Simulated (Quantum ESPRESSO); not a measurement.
# Magnetic state of BaMn2Sb2 from several starts, part 2 of 2

Wanted: the moments of BaMn2Sb2 and the energy of each order that was tried.

Quantum ESPRESSO 7.5; PBE; plane waves with GBRV 1.5 PBE potentials, no spin-orbit coupling.

So far, absolute magnetization (μB): step 2 (start 1: ferro ++) 8.11.

**3. Run 2, typed as antiferro +−**

The input, pw.in:

```
&CONTROL
  calculation = 'scf'
  prefix = 'pwscf'
  outdir = './tmp'
  pseudo_dir = './pseudo'
  disk_io = 'nowf'
/
&SYSTEM
  ibrav = 0
  celldm(1) = 8
  nat = 5
  ntyp = 4
  ecutwfc = 40
  ecutrho = 280
  nbnd = 45
  occupations = 'smearing'
  smearing = 'fd'
  degauss = 0.00367493
  nspin = 2
  starting_magnetization(1) = 0
  starting_magnetization(2) = 0.2333
  starting_magnetization(3) = -0.2333
  starting_magnetization(4) = 0
/
&ELECTRONS
  conv_thr = 1d-08
  electron_maxstep = 150
  mixing_beta = 0.3
/
ATOMIC_SPECIES
Ba    137.3270 ba_pbe_v1.uspp.F.UPF
Mn1    54.9380 mn_pbe_v1.5.uspp.F.UPF
Mn2    54.9380 mn_pbe_v1.5.uspp.F.UPF
Sb    121.7600 sb_pbe_v1.4.uspp.F.UPF
CELL_PARAMETERS alat
  -0.5350648500468    0.5350648500468    1.5287676478349
   0.5350648500468   -0.5350648500468    1.5287676478349
   0.5350648500468    0.5350648500468   -1.5287676478349
ATOMIC_POSITIONS crystal
Ba      0.0000000000    0.0000000000    0.0000000000
Mn1     0.7500000000    0.2500000000    0.5000000000
Mn2     0.2500000000    0.7500000000    0.5000000000
Sb      0.6362330000    0.6362330000    0.0000000000
Sb      0.3637670000    0.3637670000    0.0000000000
K_POINTS automatic
10 10 10 0 0 0
```

Run with:

```
$ OMP_NUM_THREADS=1 mpirun -n 8 pw.x -nk 8 -in pw.in > pw.out
```

Output:

```text
[banner, memory and clock lines left out]
Program PWSCF v.7.5 starts

     Message from routine setup:
     using ibrav=0 with symmetry is DISCOURAGED, use correct ibrav instead

     bravais-lattice index     =            0
     lattice parameter (alat)  =       8.0000  a.u.
     unit-cell volume          =     896.3637 (a.u.)^3
     number of atoms/cell      =            5
     number of atomic types    =            4
     number of electrons       =        70.00
     number of Kohn-Sham states=           45
     kinetic-energy cutoff     =      40.0000  Ry
     charge density cutoff     =     280.0000  Ry
     scf convergence threshold =      1.0E-08
     mixing beta               =       0.3000
     number of iterations used =            8  plain     mixing
     Exchange-correlation=  SLA  PW   PBX  PBC
                           (   1   4   3   4   0   0   0)

     celldm(1)=   8.000000  celldm(2)=   0.000000  celldm(3)=   0.000000
     celldm(4)=   0.000000  celldm(5)=   0.000000  celldm(6)=   0.000000

     crystal axes: (cart. coord. in units of alat)
               a(1) = (  -0.535065   0.535065   1.528768 )
               a(2) = (   0.535065  -0.535065   1.528768 )
               a(3) = (   0.535065   0.535065  -1.528768 )

     reciprocal axes: (cart. coord. in units 2 pi/alat)
               b(1) = ( -0.000000  0.934466  0.327061 )
               b(2) = (  0.934466 -0.000000  0.327061 )
               b(3) = (  0.934466  0.934466  0.000000 )

     PseudoPot. # 1 for Ba read from file:
     ba_pbe_v1.uspp.F.UPF
     Pseudo is Ultrasoft + core correction, Zval = 10.0

     PseudoPot. # 2 for Mn read from file:
     mn_pbe_v1.5.uspp.F.UPF
     Pseudo is Ultrasoft + core correction, Zval = 15.0

     PseudoPot. # 3 for Mn read from file:
     mn_pbe_v1.5.uspp.F.UPF
     Pseudo is Ultrasoft + core correction, Zval = 15.0

     PseudoPot. # 4 for Sb read from file:
     sb_pbe_v1.4.uspp.F.UPF
     Pseudo is Ultrasoft + core correction, Zval = 15.0

     atomic species   valence    mass     pseudopotential
     Ba               10.00   137.32700     Ba( 1.00)
     Mn1              15.00    54.93800     Mn( 1.00)
     Mn2              15.00    54.93800     Mn( 1.00)
     Sb               15.00   121.76000     Sb( 1.00)

     Starting magnetic structure
     atomic species   magnetization
     Ba              0.000
     Mn1             0.233
     Mn2            -0.233
     Sb              0.000

      8 Sym. Ops. (no inversion) found

   Cartesian axes

     site n.     atom                  positions (alat units)
         1        Ba     tau(   1) = (   0.0000000   0.0000000   0.0000000  )
         2        Mn1    tau(   2) = (   0.0000000   0.5350649   0.7643838  )
         3        Mn2    tau(   3) = (   0.5350649   0.0000000   0.7643838  )
         4        Sb     tau(   4) = (  -0.0000000   0.0000000   1.9453049  )
         5        Sb     tau(   5) = (   0.0000000   0.0000000   1.1122304  )

     number of k points=   102  Fermi-Dirac smearing, width (Ry)=  0.0037

     Number of k-points >= 100: set verbosity='high' to print them.

     Dense  grid:    70853 G-vectors     FFT dimensions: (  75,  75,  75)

     Smooth grid:    30689 G-vectors     FFT dimensions: (  60,  60,  60)

     Check: negative core charge=   -0.000022
     Generating pointlists ...
     new r_m :   0.3563 (alat units)  2.8504 (a.u.) for type    1
     new r_m :   0.2633 (alat units)  2.1060 (a.u.) for type    2
     new r_m :   0.2633 (alat units)  2.1060 (a.u.) for type    3
     new r_m :   0.2633 (alat units)  2.1060 (a.u.) for type    4

     Initial potential from superposition of free atoms

     starting charge      66.9848, renormalised to      70.0000

     negative rho (up, down):  5.003E-02 5.003E-02
     Starting wfcs are   57 randomized atomic wfcs

     Self-consistent Calculation

     iteration #  1     ecut=    40.00 Ry     beta= 0.30
     Davidson diagonalization with overlap
     ethr =  1.00E-02,  avg # of iterations =  3.7

     negative rho (up, down):  4.507E-02 4.507E-02

     total energy              =    -856.99259124 Ry
     estimated scf accuracy    <      16.43772700 Ry

     total magnetization       =     0.00 Bohr mag/cell
     absolute magnetization    =     4.28 Bohr mag/cell

     iteration #  2     ecut=    40.00 Ry     beta= 0.30
     Davidson diagonalization with overlap
     ethr =  1.00E-02,  avg # of iterations =  4.5

     negative rho (up, down):  4.451E-02 4.451E-02

     total energy              =    -859.81633841 Ry
     estimated scf accuracy    <      44.18200503 Ry

     total magnetization       =    -0.00 Bohr mag/cell
     absolute magnetization    =     0.55 Bohr mag/cell

     [... further iterations left out ...]

     iteration # 17     ecut=    40.00 Ry     beta= 0.30
     Davidson diagonalization with overlap
     ethr =  4.37E-11,  avg # of iterations =  1.2

     negative rho (up, down):  4.364E-02 4.364E-02

     total energy              =    -862.74827255 Ry
     estimated scf accuracy    <       0.00000001 Ry

     total magnetization       =     0.00 Bohr mag/cell
     absolute magnetization    =     8.28 Bohr mag/cell

     iteration # 18     ecut=    40.00 Ry     beta= 0.30
     Davidson diagonalization with overlap
     ethr =  1.51E-11,  avg # of iterations =  2.0

     negative rho (up, down):  4.364E-02 4.364E-02

     Magnetic moment per site  (integrated on atomic sphere of radius R)
     atom   1 (R=0.356)  charge=  8.1789  magn=  0.0000
     atom   2 (R=0.263)  charge= 13.4988  magn=  3.6929
     atom   3 (R=0.263)  charge= 13.4988  magn= -3.6929
     atom   4 (R=0.263)  charge= 12.3093  magn= -0.0000
     atom   5 (R=0.263)  charge= 12.3093  magn= -0.0000

     End of self-consistent calculation

     Number of k-points >= 100: set verbosity='high' to print the bands.

     the Fermi energy is    10.8610 ev

!    total energy              =    -862.74827256 Ry
     estimated scf accuracy    <          2.2E-10 Ry
     smearing contrib. (-TS)   =      -0.00028716 Ry
     internal energy E=F+TS    =    -862.74798540 Ry

     The total energy is F=E-TS. E is the sum of the following terms:
     one-electron contribution =    -527.96096221 Ry
     hartree contribution      =     294.97212067 Ry
     xc contribution           =    -169.32255361 Ry
     ewald contribution        =    -460.43659025 Ry

     total magnetization       =    -0.00 Bohr mag/cell
     absolute magnetization    =     8.28 Bohr mag/cell

     convergence has been achieved in  18 iterations
```

It took 5.8 min on 8 MPI ranks of Arm Neoverse V1, shared host; peak memory 2.2 GiB; 46 min of CPU time.

Spin moment in the atom's sphere by atom:

| atom | spin moment in the atom's sphere (μB) |
| --- | --- |
| Ba1 | 0.00 |
| Mn2 | 3.69 |
| Mn3 | -3.69 |
| Sb4 | 0.00 |
| Sb5 | 0.00 |

This step gave:

```yaml
smearing_term_ts: 0.003907 eV
magnetization: 0 μB
absolute_magnetization: 8.279 μB
final_state: antiferromagnetic
```

Spin density in the ac plane of the conventional cell at fractional y = 0.000, with atoms of Ba and Mn and Sb within 0.2 Å of it.

Ten even steps from '0' (-4.7 e/Å³) to '9' (4.6 e/Å³), each cell a mean:
```
55555555555555
55555555555555
55555555555555
55555555555555
55555555555555
55555689755555
55555578655555
55555555555555
55555555555555
55555555555555
55555555555555
55555555555555
55555555555555
55555555555555
55555555555555
55555544555555
55554444445555
55544300244555
55544421344555
55554444444555
55555555555555
55555555555555
55555555555555
55555555555555
```
Columns run along a (4.5 Å), rows up along c (12.9 Å), edges of the conventional cell, whose origin can differ from the input's. Atoms in or near the plane, at fractional coordinates: Ba at (0.00, 0.00), Mn at (0.50, 0.75), Mn at (0.50, 0.25), Sb at (0.00, 0.64), Sb at (0.00, 0.36).

Valence density in the ac plane of the conventional cell at fractional y = 0.000, with atoms of Ba and Mn and Sb within 0.2 Å of it. It is the smooth field of the valence electrons, not physical close to the nuclei.

Ten steps, logarithmic in the rise over the least value, from '_' (-1 e/Å³) to '@' (15 e/Å³), each cell a mean:
```
--++++==------------==++++==
++++==----------------====++
----------------------------
----------------------------
----------==****++==--------
--------==##@@@@@@++==------
==========**@@@@%%++========
##**==========++========++##
@@%%++====----------====##@@
%%##++==--------------==**##
======------------------====
----------------------------
----------------------------
++====----------------====++
@@##++==------------====**%%
@@%%++====----------====##@@
**++========****++========++
==------==##@@@@@@++==----==
--------==**@@@@%%++--------
----------====++==----------
----------------------------
====----------------------==
++++====--------------==++++
__++++==------------==++++--
```
Columns run along a (4.5 Å), rows up along c (12.9 Å), edges of the conventional cell, whose origin can differ from the input's. Atoms in or near the plane, at fractional coordinates: Ba at (0.00, 0.00), Mn at (0.50, 0.75), Mn at (0.50, 0.25), Sb at (0.00, 0.64), Sb at (0.00, 0.36).

**4. Start 3: antiferro q=(0,1/2,0) +−+−**

The cell is doubled to 10 atoms to hold this order. The wavevector q is in fractions of the reciprocal vectors of the crystal's primitive cell, as the cells of these inputs are built from it; moments change sign between cells as cos(2π q·R).

The input, pw.in:

```
&CONTROL
  calculation = 'scf'
  prefix = 'pwscf'
  outdir = './tmp'
  pseudo_dir = './pseudo'
  disk_io = 'nowf'
/
&SYSTEM
  ibrav = 0
  celldm(1) = 8
  nat = 10
  ntyp = 4
  ecutwfc = 40
  ecutrho = 280
  nbnd = 86
  occupations = 'smearing'
  smearing = 'fd'
  degauss = 0.00367493
  nspin = 2
  starting_magnetization(1) = 0
  starting_magnetization(2) = 0.2333
  starting_magnetization(3) = -0.2333
  starting_magnetization(4) = 0
/
&ELECTRONS
  conv_thr = 2d-08
  electron_maxstep = 150
  mixing_beta = 0.3
/
ATOMIC_SPECIES
Ba    137.3270 ba_pbe_v1.uspp.F.UPF
Mn1    54.9380 mn_pbe_v1.5.uspp.F.UPF
Mn2    54.9380 mn_pbe_v1.5.uspp.F.UPF
Sb    121.7600 sb_pbe_v1.4.uspp.F.UPF
CELL_PARAMETERS alat
  -0.5350648500468    0.5350648500468    1.5287676478349
   1.0701297000936   -1.0701297000936    3.0575352956698
   0.5350648500468    0.5350648500468   -1.5287676478349
ATOMIC_POSITIONS crystal
Ba      0.0000000000    0.0000000000    0.0000000000
Ba      0.0000000000    0.5000000000    0.0000000000
Mn1     0.7500000000    0.1250000000    0.5000000000
Mn2     0.7500000000    0.6250000000    0.5000000000
Mn1     0.2500000000    0.3750000000    0.5000000000
Mn2     0.2500000000    0.8750000000    0.5000000000
Sb      0.6362330000    0.3181165000    0.0000000000
Sb      0.6362330000    0.8181165000    0.0000000000
Sb      0.3637670000    0.1818835000    0.0000000000
Sb      0.3637670000    0.6818835000    0.0000000000
K_POINTS automatic
10 5 10 0 0 0
```

Output:

```text
     [... lines left out ...]
Program PWSCF v.7.5 starts
     [... lines left out ...]
     number of atoms/cell      =           10
     [... lines left out ...]
     number of electrons       =       140.00
     number of Kohn-Sham states=           86
     kinetic-energy cutoff     =      40.0000  Ry
     charge density cutoff     =     280.0000  Ry
     scf convergence threshold =      2.0E-08
     [... lines left out ...]
      4 Sym. Ops., with inversion, found ( 2 have fractional translation)
     [... lines left out ...]
     number of k points=   141  Fermi-Dirac smearing, width (Ry)=  0.0037
     [... lines left out ...]
     iteration # 18     ecut=    40.00 Ry     beta= 0.30
     [... lines left out ...]
     Magnetic moment per site  (integrated on atomic sphere of radius R)
     atom   1 (R=0.356)  charge=  8.1859  magn= -0.0000
     atom   2 (R=0.356)  charge=  8.1859  magn= -0.0000
     atom   3 (R=0.263)  charge= 13.5019  magn=  3.6811
     atom   4 (R=0.263)  charge= 13.5020  magn= -3.6811
     atom   5 (R=0.263)  charge= 13.5019  magn=  3.6811
     atom   6 (R=0.263)  charge= 13.5020  magn= -3.6811
     atom   7 (R=0.263)  charge= 12.3053  magn= -0.0047
     atom   8 (R=0.263)  charge= 12.3053  magn=  0.0047
     atom   9 (R=0.263)  charge= 12.3053  magn= -0.0047
     atom  10 (R=0.263)  charge= 12.3053  magn=  0.0047
     [... lines left out ...]
     the Fermi energy is    10.8632 ev
!    total energy              =   -1725.45779648 Ry
     estimated scf accuracy    <          8.8E-09 Ry
     smearing contrib. (-TS)   =      -0.00392536 Ry
     [... lines left out ...]
     total magnetization       =     0.00 Bohr mag/cell
     absolute magnetization    =    16.37 Bohr mag/cell
     convergence has been achieved in  18 iterations
```

It took 38 min on 8 MPI ranks; peak memory 5.9 GiB.

Spin moment in the atom's sphere by atom:

| atom | spin moment in the atom's sphere (μB) |
| --- | --- |
| Ba1 | 0.00 |
| Ba2 | 0.00 |
| Mn3 | 3.68 |
| Mn4 | -3.68 |
| Mn5 | 3.68 |
| Mn6 | -3.68 |
| Sb7 | 0.00 |
| Sb8 | 0.00 |
| Sb9 | 0.00 |
| Sb10 | 0.00 |

This step gave:

```yaml
smearing_term_ts: 0.05341 eV
magnetization: 0 μB
absolute_magnetization: 16.37 μB
final_state: antiferromagnetic
```

**5. Run 4 (no spin polarisation)**

The input, pw.in:

```
&CONTROL
  calculation = 'scf'
  prefix = 'pwscf'
  outdir = './tmp'
  pseudo_dir = './pseudo'
  disk_io = 'nowf'
/
&SYSTEM
  ibrav = 0
  celldm(1) = 8
  nat = 5
  ntyp = 3
  ecutwfc = 40
  ecutrho = 280
  nbnd = 45
  occupations = 'smearing'
  smearing = 'fd'
  degauss = 0.00367493
/
&ELECTRONS
  conv_thr = 1d-08
  electron_maxstep = 150
  mixing_beta = 0.3
/
ATOMIC_SPECIES
Ba    137.3270 ba_pbe_v1.uspp.F.UPF
Mn     54.9380 mn_pbe_v1.5.uspp.F.UPF
Sb    121.7600 sb_pbe_v1.4.uspp.F.UPF
CELL_PARAMETERS alat
  -0.5350648500468    0.5350648500468    1.5287676478349
   0.5350648500468   -0.5350648500468    1.5287676478349
   0.5350648500468    0.5350648500468   -1.5287676478349
ATOMIC_POSITIONS crystal
Ba      0.0000000000    0.0000000000    0.0000000000
Mn      0.7500000000    0.2500000000    0.5000000000
Mn      0.2500000000    0.7500000000    0.5000000000
Sb      0.6362330000    0.6362330000    0.0000000000
Sb      0.3637670000    0.3637670000    0.0000000000
K_POINTS automatic
10 10 10 0 0 0
```

Output:

```text
     [... lines left out ...]
Program PWSCF v.7.5 starts
     [... lines left out ...]
     number of atoms/cell      =            5
     [... lines left out ...]
     number of electrons       =        70.00
     number of Kohn-Sham states=           45
     kinetic-energy cutoff     =      40.0000  Ry
     charge density cutoff     =     280.0000  Ry
     scf convergence threshold =      1.0E-08
     [... lines left out ...]
     16 Sym. Ops., with inversion, found
     [... lines left out ...]
     number of k points=   102  Fermi-Dirac smearing, width (Ry)=  0.0037
     [... lines left out ...]
     iteration # 15     ecut=    40.00 Ry     beta= 0.30
     [... lines left out ...]
     the Fermi energy is    10.4513 ev
!    total energy              =    -862.56714238 Ry
     estimated scf accuracy    <          8.0E-09 Ry
     smearing contrib. (-TS)   =      -0.00758269 Ry
     [... lines left out ...]
     convergence has been achieved in  15 iterations
```

Run time: 2.3 min. Hardware: 8 MPI ranks; peak memory 1.5 GiB; 18 min of CPU time.

Read from the output:

| Item | Value |
| --- | --- |
| smearing term TS | 0.1032 eV |
| final state | non-magnetic (no spin polarisation) |

**6. Ranking**

An order is kept where moments of 0.15 μB or more survive with the typed signs; meshes match where a doubled cell samples the same k points as the first cell.

Orders:

| start | final state | typed order kept | energy over the lowest (meV a seeded atom) | largest site moment (μB) | net moment (μB a cell of the first run) | mesh matched | CPU time (s) |
| --- | --- | --- | --- | --- | --- | --- | --- |
| ferro ++ | ferromagnetic | yes | 237.6 | 3.607 | 7.635 | yes | 2536 |
| antiferro +- | antiferromagnetic | yes | 0 | 3.693 | 0 | yes | 2745 |
| antiferro q=(0,1/2,0) +-+- | antiferromagnetic | yes | 131.8 | 3.681 | 0 | yes | 18035 |
| no spin polarisation | non-magnetic | - | 1232 | 0 | 0 | yes | 1108 |

**7. Energy mapping**

E = −Σ J e·e over ordered pairs of unit vectors, so each pair counts twice. As many shells are taken as there are differences of energy, so the couplings are solved for and no residual tests the model; further shells are folded in, and shells whose pairs keep their relative signs in all orders cancel and are not probed. Couplings from the energies:

| pair | distance (Å) | neighbours an atom | J (meV) |
| --- | --- | --- | --- |
| Mn-Mn | 3.203 | 4 | -29.7 |
| Mn-Mn | 4.53 | 4 | 3.249 |

**8. Outcome**

```yaml
lowest_state_found: antiferromagnetic (from antiferro +-)
largest_site_moment: 3.69 μB
next_state_with_moments: antiferromagnetic, 132 meV a seeded atom higher
state_without_moments: 1232 meV a seeded atom higher
j_of_the_weightiest_shell: -29.7 meV
```

Forming the moments gains more than four times the spread of the orders, as local moments do. The largest moment changes by 2.3 % between the kept orders, as for well localised moments. Only these 4 starts were compared; other wavevectors, canted and longer-period orders were not.

[Logs and program files are shortened in this print: banners, set-up blocks, solver, clock and traceback lines can be left out without a mark of their own.]

[Logs are printed without paths, hosts, clocks, repeated set-up lines and the standing remarks that a program may print on its own settings, such as how far it seeks lower states.]

[Hosts, paths, dates, database ids (printed as entryN), source tags and the programs' standing remarks are cut or masked in the printed files.]

[Where a cell is said to come from a database of computed structures, the database is the Materials Project.]
